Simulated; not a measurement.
# The GaAs/GaP superlattice along [001]: levels across the interface, part 2 of 3

Aim: core levels and layer-resolved states across the GaAs/GaP superlattice along [001].

DFT, LDA, plane-wave PAW, default files, scalar-relativistic.

So far: The structure; Relaxation.

**3. Bands by layer**

The main run: states along the in-plane path, weighed by the side they lie on, with the projected DOS and the planar potential.

Contents of input.yaml:

```yaml
crystal:
  lattice:
    - [3.9259275598, 0.0, 0.0]
    - [0.0, 3.9259275598, 0.0]
    - [0.0, 0.0, 21.7594207531]
  atoms:
    - { symbol: Ga, position: [0.0, 0.0, 0.0004393108] }
    - { symbol: As, position: [0.5, 0.0, 0.0652374599] }
    - { symbol: Ga, position: [0.5, 0.5, 0.1299628945] }
    - { symbol: As, position: [0.0, 0.5, 0.194787712] }
    - { symbol: Ga, position: [0.0, 0.0, 0.2596071757] }
    - { symbol: As, position: [0.5, 0.0, 0.3244266393] }
    - { symbol: Ga, position: [0.5, 0.5, 0.3892514568] }
    - { symbol: As, position: [0.0, 0.5, 0.4539768914] }
    - { symbol: Ga, position: [0.0, 0.0, 0.5187750405] }
    - { symbol: P, position: [0.5, 0.0, 0.5789902879] }
    - { symbol: Ga, position: [0.5, 0.5, 0.6392551532] }
    - { symbol: P, position: [0.0, 0.5, 0.6994259201] }
    - { symbol: Ga, position: [0.0, 0.0, 0.7596071757] }
    - { symbol: P, position: [0.5, 0.0, 0.8197884312] }
    - { symbol: Ga, position: [0.5, 0.5, 0.8799591982] }
    - { symbol: P, position: [0.0, 0.5, 0.9402240634] }
kpoints:
  mp_grid: { grid: [6, 6, 2] }
scf:
  occupations: { method: fermi_dirac, width: 0.02 }
  n_extra_bands: 18
hamiltonian:
  xc: lda
  pseudopotentials: { kind: paw }
output:
  forces: true
  stress: true
  write_potential: true
  volumetric_format: []
  dos:
    projected: true
    de: 0.05
    e_range: [-30, 12]
    nscf_kmesh: { grid: [10, 10, 2] }
    method: { smearing: { sigma: 0.1, scheme: gaussian } }
  eigenstates:
    kpoints:
      - [0.5, 0.5, 0.0]
      - [0.46428571, 0.46428571, 0.0]
      - [0.42857143, 0.42857143, 0.0]
      - [0.39285714, 0.39285714, 0.0]
      - [0.35714286, 0.35714286, 0.0]
      - [0.32142857, 0.32142857, 0.0]
      # [... 26 more points ...]
      - [0.5, 0.4, 0.0]
      - [0.5, 0.45, 0.0]
    e_range: [-8.0, 6.0]
    unfold:
      supercell_matrix: [[1, 0, 0], [0, 1, 0], [0, 0, 1]]
      layers: { axis: 3, edges: [0.13471, 0.31961, 0.63951, 0.81961] }
```

Launch:

```
$ dft run input.yaml --threads 3 --pin off --max-ram 8192MiB --backend cpu --events-out ev --progress --plain --runs-dir out
```

Numbers of over 12 decimals in the logs are rounded to 6 here.

What it wrote:

```text
[...]
Crystal: 16 atoms, lattice volume = 335.376 Å³
Basis set: ecut = 420 eV, 6577 PW (Γ)
Bands: 110, of which v1, the nominal top of the filled ones, is band 92 counted from 1 (91 counted from 0)
Symmetry: 8 space group operations
[...]
k-points: 20 of 72
[...]
SCF iter   1: F=—  HF=-51660.120436 eV  |F-HF|=—  |Δ(HF+E_count)|=         —  Δρ=5.81e-3  dr2=1.44e-1  ethr=1.77e-3  ⟨swp⟩=7.0  Hψ=8583  notcnv=0  defer=23
[...]
SCF iter   8: F=-51660.071515 eV  HF=-51660.071515 eV  |F-HF|=9.18e-9  |Δ(HF+E_count)|=   2.75e-7  Δρ=4.83e-6  dr2=7.30e-8  ethr=5.43e-11  ⟨swp⟩=16.2  Hψ=19634  notcnv=0
SCF 1 converged in 8 iterations: F = -51660.071515 eV  dr2 = 7.30e-8
[...]
NSCF: frozen V_eff on 42 k-points
[...]
SCF converged after 8 iterations
Free energy (F): -51660.071515 eV
[...]
Internal energy: -51660.071515 eV  (E = F + TS)
E sigma→0 (E₀):  -51660.071515 eV
Fermi energy:    8.215907 eV
[...]
--- Forces (eV/Å), atoms counted from 1 ---
  atom   1  Ga     0.00000000     0.00000000     0.00142577
  atom   2  As    -0.00000000     0.00000000     0.00217044
  atom   3  Ga     0.00000000     0.00000000    -0.00081047
  atom   4  As    -0.00000000     0.00000000    -0.00047337
  atom   5  Ga     0.00000000     0.00000000    -0.00000000
  atom   6  As    -0.00000000    -0.00000000     0.00047337
  atom   7  Ga     0.00000000     0.00000000     0.00081047
  atom   8  As    -0.00000000     0.00000000    -0.00217044
  atom   9  Ga     0.00000000    -0.00000000    -0.00142577
  atom  10  P     -0.00000000    -0.00000000    -0.00231265
  atom  11  Ga     0.00000000     0.00000000     0.00070990
  atom  12  P     -0.00000000     0.00000000     0.00003291
  atom  13  Ga     0.00000000    -0.00000000    -0.00000000
  atom  14  P     -0.00000000     0.00000000    -0.00003291
  atom  15  Ga     0.00000000     0.00000000    -0.00070990
  atom  16  P     -0.00000000     0.00000000     0.00231265
  max |Σ_I F_I| component: 3.68e-16 eV/Å
--- Stress (GPa, compression-positive) ---
       -1.206474       0.000000       0.000000
        0.000000      -1.206474       0.000000
        0.000000       0.000000      -0.000410
  P = ⅓ Tr σ = -0.8045 GPa (-8.045 kbar)
--- Band table (eV; the first three rows and the last of 20) ---
  k-point 0: bands = [... 88 lower, 6.9877, 7.6995, 7.6995, 7.7285, 8.7102, 8.7506, 8.7530, 9.0138, ... 14 higher]
  k-point 1: bands = [... 88 lower, 7.2995, 7.2995, 7.6023, 7.6023, 8.7182, 8.7474, 9.0777, 9.2191, ... 14 higher]
  k-point 2: bands = [... 88 lower, 7.0120, 7.1934, 7.2015, 7.5918, 9.0874, 9.4322, 9.6164, 9.6646, ... 14 higher]
  k-point 19: bands = [... 88 lower, 4.7992, 4.8216, 4.8458, 4.8458, 9.3603, 9.3603, 9.4954, 9.4954, ... 14 higher]
```

It took 3.1 min on 3 threads of Intel Xeon at 2.80GHz (Skylake/Cascade Lake), shared host; peak memory 1.6 GiB.

This step gave:

```yaml
pressure: -0.8045 GPa
gap_on_the_k_mesh: 0.9817 eV
zero_of_energy: valence-band maximum
share_of_occupied_states_in_no_projected_shell: 0.0023 of the occupied states in the window
```

A(k,E), total over k along the path and E. Zero: valence-band maximum.

Values in eV⁻¹, 12 rows by 16 columns, each cell a mean:
```
 3.5  3.8  6.3  6.7  8.1  5.7  5.3  4.6  1.9  0.8  1.2  1.8  3.2  4.1  2.4  3.6
 5.2  5.6  3.5  1.8  3.3  7.2  5.2  6.2  5.3  4.5  4.4  4.7  5.0  5.7  6.1  5.1
 3.8  2.2  1.2  0.5  0.3  2.7  5.6  4.4  3.2  3.4  3.0  2.2  0.7  0.5  2.0  3.8
 0.3  0.2  0.2  0.2  0.3  0.6  1.8  1.0  0.5  0.4  0.4  0.4  0.2  0.2  0.2  0.3
 0.1  0.1  0.2  0.5  2.6  4.3  5.4  5.5  4.6  2.8  1.6  0.8  0.3  0.2  0.1  0.1
 0.2  0.3  1.6  4.9  4.6  4.8  3.4  3.2  4.1  6.8  8.2  8.3  4.7  1.0  0.3  0.2
 1.9  5.2  6.9  4.7  4.0  5.3  6.9  6.4  4.9  4.0  3.9  5.4  6.6  6.9  4.5  1.8
11.5  7.3  4.1  3.6  5.9  5.3  3.7  4.5  4.3  2.6  2.4  2.2  5.2  7.2  8.0 11.7
 3.4  4.1  4.4  5.1  3.1  2.0  2.1  2.0  2.3  2.3  1.2  0.5  0.5  1.9  4.2  3.3
 0.3  0.4  1.8  2.1  2.0  0.7  0.3  0.7  1.7  1.9  1.2  0.4  0.3  0.3  0.3  0.3
 0.4  1.9  3.3  2.3  1.9  2.0  2.0  2.0  2.1  2.2  3.1  3.8  4.0  3.2  1.0  0.4
 7.3  6.2  3.6  2.6  1.5  1.1  1.1  1.1  1.6  3.0  4.0  4.2  4.1  5.1  7.2  7.3
```
Columns: k along the path (Å⁻¹) from 0 to 2.73; rows upwards: E (eV) from -7.21 to 3.61.

A(k,E), GaAs middle over k along the path and E. Zero: valence-band maximum.

Ten even steps from '0' (0.03 eV⁻¹) to '9' (2.59 eV⁻¹), each cell a mean:
```
01124314337353334300000000121210410
43224574444613322100011112103210044
44242210113574345334432222354433244
12532001000144444442222220200256421
43111100000013232001122101000000234
00000000000000100000000010000000000
00000000000000000000000000000000000
00000000001124432221000000000000000
00000000023433234433332110000000000
00000003443122212122344898200000000
00000143213422322224566212862000000
00015642121135554443310211245641000
34685224334665455220001233333358643
99743210244410002411112100025534689
55322345543000000132200011111355565
11233322210012121012111000000001111
00000012100200001200200000000000000
00000120021000000020110000000000000
00001201200000000002012022110000000
00023221011221112210211422234310000
35654322210000000012345455555688753
54221000000111111100000111110000245
```
Columns: k along the path (Å⁻¹) from 0 to 2.73; rows upwards: E (eV) from -7.21 to 3.61.

A(k,E), GaP middle over k along the path and E. Zero: valence-band maximum.

Ten even steps from '0' (0.03 eV⁻¹) to '9' (2.41 eV⁻¹), each cell a mean:
```
01124415764454445230000000232420410
54324574496412221100011111115220045
54343310118564444532111224564433355
12532011000632224333554331200256521
43111100000064234333222112000000234
00000000000004641000000110000000000
00000000000000000000000000000000000
00000000000112221000000000000000000
00000000022323233432100000000000000
00000001443143333233443222100000000
00000034313522322324568786342000000
00002652222135564433334535745620000
22477334333453334243321234542377422
77973310133456665732122100167335877
98322233457421112242200022223743489
24554445641022221013121000000034442
00011222101210001200210000000000000
00000121021000000020110100000000000
00000201200000000002012122210000000
00003221012222222220211311233200000
00253222210000000013455344456795100
89743221100000000000011333322125998
```
Columns: k along the path (Å⁻¹) from 0 to 2.73; rows upwards: E (eV) from -7.21 to 3.61.

Peaks of A(k,E) at the labelled points: for each region the eleven nearest the zero at most, each over 6 % of that point's highest, less those above the energy where the solved bands run out; weight and spread sum the levels within three half widths or 0.3 eV, so near peaks share levels. Peaks of the spectral function, the first 40 of 85 rows:

```tsv
point	weight on	E (eV)	A (1/eV)	weight near the peak	rms spread of levels (eV)
M	total	-6.95	12.05	8	0.15
M	total	-3.65	10.59	4	0.069
M	total	-3.27	23.06	8	0.043
M	total	-2.77	13.95	4	0.004
M	total	1.37	7.474	4	0.123
M	total	1.61	7.553	4	0.123
M	total	2.57	14.7	8	0.12
M	total	2.79	14.75	8	0.12
M	GaAs middle	-6.79	3.821	1.415	0.058
M	GaAs middle	-3.75	0.993	0.311	0.066
M	GaAs middle	-3.63	0.971	0.311	0.066
M	GaAs middle	-3.23	4.569	1.693	0.048
M	GaAs middle	-2.77	2.984	0.858	0.004
M	GaAs middle	1.37	1.418	0.75	0.123
M	GaAs middle	1.61	1.397	0.75	0.123
M	GaAs middle	2.57	2.622	1.437	0.12
M	GaAs middle	2.79	2.676	1.437	0.12
M	GaP middle	-7.15	3.733	1.47	0.08
M	GaP middle	-3.65	3.067	1.23	0.068
M	GaP middle	-3.27	3.472	1.161	0.044
M	GaP middle	-2.77	2.112	0.6	0.004
M	GaP middle	1.37	1.286	0.701	0.123
M	GaP middle	1.61	1.352	0.701	0.123
M	GaP middle	2.57	2.794	1.49	0.118
M	GaP middle	2.79	2.717	1.49	0.118
Γ	total	-2.73	8.235	4	0.112
Γ	total	-2.51	8.178	4	0.112
Γ	total	-1.83	16.91	6	0.043
Γ	total	-0.79	10.28	4	0.054
Γ	total	-0.01	9.812	3	0.014
Γ	total	1.01	10.07	4	0.121
Γ	total	1.29	5.396	4	0.199
Γ	total	1.49	5.126	3	0.203
Γ	total	1.79	7.455	3	0.14
Γ	total	2.21	7.429	2	0.014
Γ	total	2.57	6.381	2	0.045
Γ	GaAs middle	-2.51	2.591	0.806	0.042
Γ	GaAs middle	-1.85	3.132	1.143	0.045
Γ	GaAs middle	-0.81	1.636	0.619	0.054
Γ	GaAs middle	-0.03	2.477	0.773	0.012
```

The DOS has structure finer than the step of the table below, so its rows give means over 1 eV, whole bins alone (the curve runs from -16.8 to 3.36 eV). Peaks (eV: height): total -14.8: 304; Ga 4p -10.3: 2.54, -9.9: 1.94, -2.7: 3.93, 2.4: 4.48; P 3p -6.7: 3.81, -2.3: 4.32, -1.9: 3.91, -1.2: 2.99; As 4p -6.6: 3.50, -2.3: 3.79, -1.8: 3.78, -1.2: 3.84; Ga 4s -10.7: 1.22, -6.6: 6.86, 2.4: 3.24.

DOS against E, zero at the valence-band maximum; means over each step; 7 of 8 lines; values in states/eV/cell:

```tsv
E (eV)	total	Ga 4p	P 3p	As 4p	Ga 4s	As 4s	P 3s
-16	0	0	0	0	0	0	0
-15	80.0	0.107	0.161	0.142	0.0271	0.265	0.220
-14	0.0212	0	0	2.2e-5	0	0	0
-13	0.472	0.0456	0.00347	0.00666	0.167	0.168	0.0736
-12	3.19	0.625	0.0586	0.0730	0.798	0.959	0.579
-11	7.31	1.68	0.132	0.122	1.09	2.56	1.44
-10	5.03	1.35	0.0657	0.0273	0.341	1.00	2.04
-9	0	3.9e-5	0	0	0	0	7.7e-5
-8	0	0	0	0	0	0	0
-7	5.85	0.458	1.43	1.10	2.58	0.0872	0.124
-6	5.58	0.579	1.08	1.31	2.01	0.250	0.280
-5	2.22	0.237	0.497	0.483	0.629	0.165	0.175
-4	6.35	1.98	2.03	1.51	0.461	0.137	0.154
-3	10.1	3.22	3.27	2.84	0.438	0.120	0.131
-2	10.9	3.19	3.67	3.54	0.255	0.0733	0.0740
-1	6.15	1.48	1.87	2.57	0.0797	0.0247	0.0248
0	0.806	0.135	0.225	0.426	0.00294	7.3e-4	0.00148
1	0.677	0.225	0.0750	0.0306	0.163	0.0498	0.0763
2	8.32	2.57	1.05	0.894	1.83	0.532	0.614
```

Sums over each group's atoms; a table of it gives point samples, which can step over narrow peaks. Table of DOS of the group by E, zero at the valence-band maximum; 7 of 17 lines; values in states/eV:

```tsv
E (eV)	other atoms: Ga 4p	other atoms: P 3p	other atoms: As 4p	other atoms: Ga 4s	other atoms: As 4s	other atoms: P 3s	GaP middle: P 3p
-16	0	0	0	0	0	0	0
-15	0.279	0.296	0.149	0.0735	0.751	0.627	0.110
-14	0	0	0	0	0	0	0
-13	0.00234	2.0e-4	3.0e-4	0.0239	0.0259	0.00686	4.7e-5
-12	0.464	0.0451	0.0531	0.599	0.689	0.429	0.0142
-11	1.23	0.0946	0.106	0.857	2.16	0.855	0.0295
-10	1.21	0.0477	0.0240	0.238	0.345	2.27	0.0161
-9	0	0	0	0	0	0	0
-8	0	0	0	0	0	0	0
-7	0.0903	0.747	0.252	1.10	0.0122	0.0335	0.289
-6	0.369	0.752	0.807	1.28	0.187	0.219	0.244
-5	0.165	0.390	0.363	0.497	0.131	0.144	0.127
-4	1.88	1.99	1.13	0.262	0.0706	0.0929	0.740
-3	2.27	2.42	1.91	0.338	0.108	0.101	0.774
-2	2.30	2.69	2.55	0.211	0.0615	0.0616	0.917
-1	0.993	1.21	1.81	0.0540	0.0173	0.0157	0.413
0	0.0503	0.0869	0.197	3.2e-4	1.1e-4	1.4e-4	0.0240
1	0.0664	0.0274	0.00536	0.0646	0.0158	0.0301	0.0122
2	1.89	0.835	0.626	1.44	0.398	0.526	0.256
3	1.66	0.790	1.01	1.29	0.328	0.299	0.273
```

Simulated valence spectra by photon energy, shown to 13 eV, since a deeper line would dwarf them at some energies; the 100 % can be that line's tail at the edge; this run's widths, added to any smearing of the DOS itself: Gaussian 0.15 eV, Lorentzian 0.1 eV plus 0.05 an eV of depth. Table of intensity by binding energy, zero at the valence-band maximum; values in % of the maximum within 13 eV:

```tsv
binding energy (eV)	21.2 eV	60 eV	1486.7 eV	5950 eV
-1.0	1.29	2.09	2.11	0.929
-0.5	2.10	2.51	2.70	1.26
0.0	10.4	5.18	7.55	3.98
0.5	32.4	13.8	20.8	11.5
1.0	65.4	27.3	41.1	23.3
1.5	89.4	40.7	57.4	33.2
2.0	95.4	46.6	62.7	36.9
2.5	99.2	49.5	67.7	41.6
3.0	80.9	43.9	58.8	37.7
3.5	67.5	36.8	52.0	34.9
4.0	49.3	32.8	41.3	28.4
4.5	18.3	17.2	23.7	20.1
5.0	17.3	18.3	27.7	26.0
5.5	20.1	20.9	33.2	32.2
6.0	30.3	29.4	49.9	50.6
6.5	48.2	43.9	77.9	82.4
7.0	23.2	28.5	43.4	44.7
7.5	5.74	12.6	15.4	12.3
8.0	2.80	11.1	12.0	7.68
8.5	2.04	12.4	12.9	7.74
9.0	2.10	15.7	17.0	10.8
9.5	3.84	25.3	30.6	22.8
10.0	9.10	48.8	67.7	59.1
10.5	11.6	62.9	97.4	96.3
11.0	8.74	61.5	94.4	93.3
11.5	-	57.8	78.6	69.6
12.0	-	60.7	69.8	50.3
12.5	-	73.1	69.9	35.2
```

Maxima picked by a test of local sharpness, so broad peaks and shoulders can be missing; peaks within 0.45 eV of a curve's cut are left out. Valence peaks, by row:

```tsv
photon energy (eV)	binding energy (eV)	height (% of the maximum within 13 eV)	main shell	its share (%)
21.2	10.51	11.68	Ga 4p	64.87
21.2	6.562	49.32	As 4p	69.83
21.2	2.412	100	As 4p	62.32
21.2	1.862	97.9	As 4p	64.44
21.2	1.262	83.8	As 4p	70.02
60	14.86	1868	Ga 3d	99.74
60	10.66	63.91	Ga 3d	43.73
60	6.612	46.06	P 3p	39.17
60	2.412	49.69	P 3p	70.67
60	1.862	47.56	P 3p	71.33
1487	14.86	1394	Ga 3d	99.36
1487	10.66	100	As 4s	38.14
1487	6.612	80.52	Ga 4s	51.91
1487	3.612	52.43	As 4p	41.14
1487	2.562	67.86	As 4p	47.99
1487	1.862	64.02	As 4p	52.28
5950	14.86	177.9	Ga 3d	94.3
5950	10.71	100	As 4s	59.23
5950	6.612	85.68	Ga 4s	72.23
5950	3.612	35.57	As 4p	37.23
5950	2.612	42.16	As 4p	47.13
5950	1.912	37.63	As 4p	54.08
```

From the valence-band maximum. Table of planar mean, electrostatic potential by z:

```tsv
z (Å)	planar mean, electrostatic potential (eV)
0.0	-2.58
0.5	-2.52
1.0	-1.58
1.5	-0.369
2.0	-2.27
2.5	-2.45
3.0	-2.50
3.5	-2.59
4.0	-0.806
4.5	-0.877
5.0	-2.57
5.5	-2.51
6.0	-2.45
6.5	-2.17
7.0	-0.336
7.5	-1.68
8.0	-2.49
8.5	-2.53
9.0	-2.55
9.5	-1.40
10.0	-0.419
10.5	-2.37
11.0	-2.47
11.5	-2.61
12.0	-3.47
12.5	-5.92
13.0	-4.53
13.5	-2.64
14.0	-2.62
14.5	-2.97
15.0	-5.50
15.5	-5.22
16.0	-2.83
16.5	-2.63
17.0	-2.73
17.5	-4.90
18.0	-5.76
18.5	-3.20
19.0	-2.62
19.5	-2.64
20.0	-4.19
20.5	-5.99
21.0	-3.75
21.5	-2.61
```

Shapes are the site's partial DOS without matrix elements, which overweights lines from ligand s bands. Intensity against emission energy less the core level's binding energy, zero at the valence-band maximum; read off at these points; 7 of 15 lines; values in % of the unpolarised maximum:

```tsv
emission energy less the core level's binding energy (eV)	Ga K-beta valence	Ga K-beta valence, E along x	Ga K-beta valence, E along y	Ga K-beta valence, E along z	Ga L3-N1	As K-beta valence	As K-beta valence, E along x
-16.0	4.27	4.31	4.31	4.19	1.85	2.67	2.65
-15.0	6.25	6.31	6.31	6.14	3.08	3.63	3.61
-14.0	8.80	8.88	8.88	8.64	5.02	3.91	3.89
-13.0	15.0	15.1	15.1	14.7	12.7	4.42	4.40
-12.0	27.3	27.6	27.6	26.8	27.3	5.71	5.68
-11.0	39.9	40.4	40.4	38.9	33.6	7.07	7.03
-10.6	41.2	41.8	41.8	40.1	30.5	7.53	7.47
-10.0	36.5	37.0	37.0	35.4	20.6	8.32	8.26
-9.0	22.4	22.6	22.6	21.9	11.8	11.2	11.1
-8.0	18.2	18.4	18.4	17.8	19.5	18.8	18.6
-7.0	24.0	24.3	24.3	23.6	75.4	34.4	34.1
-6.0	30.9	31.2	31.2	30.4	77.1	44.5	44.3
-5.0	40.5	40.8	40.8	39.9	37.8	48.1	48.0
-4.0	70.2	70.7	70.7	69.3	24.6	66.4	66.3
-3.0	96.7	97.3	97.3	95.7	20.5	90.8	90.6
-2.5	99.9	100	100	99.3	17.3	98.3	98.1
-2.0	94.3	94.3	94.3	94.3	13.4	99.6	99.6
-1.0	62.8	62.5	62.5	63.5	6.54	80.0	80.8
0.0	30.0	29.9	29.9	30.1	2.66	44.5	45.3
1.0	14.5	14.5	14.5	14.6	1.56	21.8	22.2
```

Table of broadened DOS, unweighted empty DOS by E, zero at the valence-band maximum; read off at these points:

E (eV), broadened DOS, unweighted empty DOS (states/eV/cell) and a bar:
```
    -0.94        0.0 
    -0.84        0.0 
    -0.64        0.0 
    -0.54        0.0 
    -0.44        0.0 
    -0.34        0.0 
    -0.14        0.0 
    -0.04        0.0 
     0.06        0.0 
     0.16        0.0 
     0.36        0.0 
     0.46        0.0 
     0.56        0.0 
     0.76        0.1 
     0.86        0.2 #
     0.96        0.4 #
     1.06        0.7 ##
     1.26        1.5 ####
     1.36        2.1 #####
     1.46        2.8 #######
     1.66        4.6 ############
     1.76        5.7 ##############
     1.86        6.8 #################
     1.96        7.8 ####################
     2.16        9.9 #########################
     2.26       10.8 ############################
     2.36       11.5 #############################
     2.46       11.8 ##############################
     2.66       11.2 ############################
     2.76       10.5 ###########################
```

Recipe: projected DOS times atomic cross section and asymmetry factor (unpolarised light, 90° from the beam), occupied states only, Fermi edge at 20 K, a Lorentzian width of 0.1 eV growing by 0.05 eV per eV of binding energy, and a resolution of 0.15 eV. Curves are cut 10 eV under the photon energy, above any shell that the free atom's threshold puts out of reach, or at the lower edge of the window: 11.2 eV at 21.2 eV, 16.9 eV at 60 eV, 16.9 eV at 1486.7 eV and 16.9 eV at 5950 eV. Matrix elements of the solid and inelastic losses aren't modelled, nor non-dipole terms, which matter above 3 keV.

How the area divides among the shells (%):

```tsv
shell	21.2 eV	60 eV	1486.7 eV	5950 eV
Ga 4s	0.2	1.2	4.1	20.4
Ga 4p	17.3	0.3	2.4	4.4
Ga 3d	0.0	89.9	78.9	31.9
As 4s	0.1	1.1	4.2	21.8
As 4p	62.2	0.7	5.5	11.4
P 3s	1.1	2.1	3.2	9.0
P 3p	19.1	4.7	1.6	1.1
```

Cross sections used, in Mb an electron:

```tsv
shell	21.2 eV	60 eV	1486.7 eV	5950 eV
Ga 4s	0.0091	0.060	5.8e-4	3.3e-5
Ga 4p	0.35	0.013	2.1e-4	5.0e-6
Ga 3d	-	0.76	0.0015	7.6e-6
As 4s	0.0061	0.085	9.1e-4	5.4e-5
As 4p	1.3	0.033	5.2e-4	1.3e-5
P 3s	0.075	0.18	7.5e-4	2.4e-5
P 3p	0.40	0.17	1.6e-4	1.5e-6
```

Regions along c: GaAs middle from 2.9 to 7.0 Å, GaP middle from 13.9 to 17.8 Å.

States with weight above 0.08 nearest the zero at M of the zone, within the window kept, -7.2 to 3.6 eV (levels that the program groups as degenerate share a row):

```tsv
E (eV)	weight, total	weight, GaAs middle	weight, GaP middle
-2.78	2.00	0.44	0.29
-2.77	1.00	0.22	0.17
-2.77	1.00	0.20	0.14
1.36	2.00	0.38	0.34
1.61	1.00	0.16	0.15
1.61	1.00	0.21	0.21
2.55	2.00	0.31	0.21
2.57	2.00	0.40	0.55
2.80	1.00	0.12	0.12
2.80	1.00	0.27	0.26
```

States with weight above 0.08 nearest the zero at Γ of the zone, within the window kept, -7.2 to 3.6 eV (levels that the program groups as degenerate share a row):

```tsv
E (eV)	weight, total	weight, GaAs middle	weight, GaP middle
-0.85	2.00	0.34	0.70
-0.74	2.00	0.27	0.11
-0.03	2.00	0.59	0.16
0.00	1.00	0.18	0.18
0.98	1.00	0.11	0.31
1.02	1.00	0.00	0.42
1.02	1.00	0.11	0.29
1.28	1.00	0.15	0.07
1.50	1.00	0.11	0.05
1.78	1.00	0.26	0.18
```

The largest force component on a free atom is 0.002 eV/Å, so the atoms are at rest for these settings too.

[end of part 2 of 3]

[Logs are printed without paths, hosts, clocks, repeated set-up lines and the standing remarks that a program may print on its own settings, such as how far it seeks lower states.]

[Hosts, paths, dates, database ids (printed as entryN), source tags and the programs' standing remarks are cut or masked in the printed files.]

[Maps of the electrostatic potential energy from the program leave out the sawtooth potential of an applied field or a dipole correction, so their vacuum need not be flat; work functions include it.]
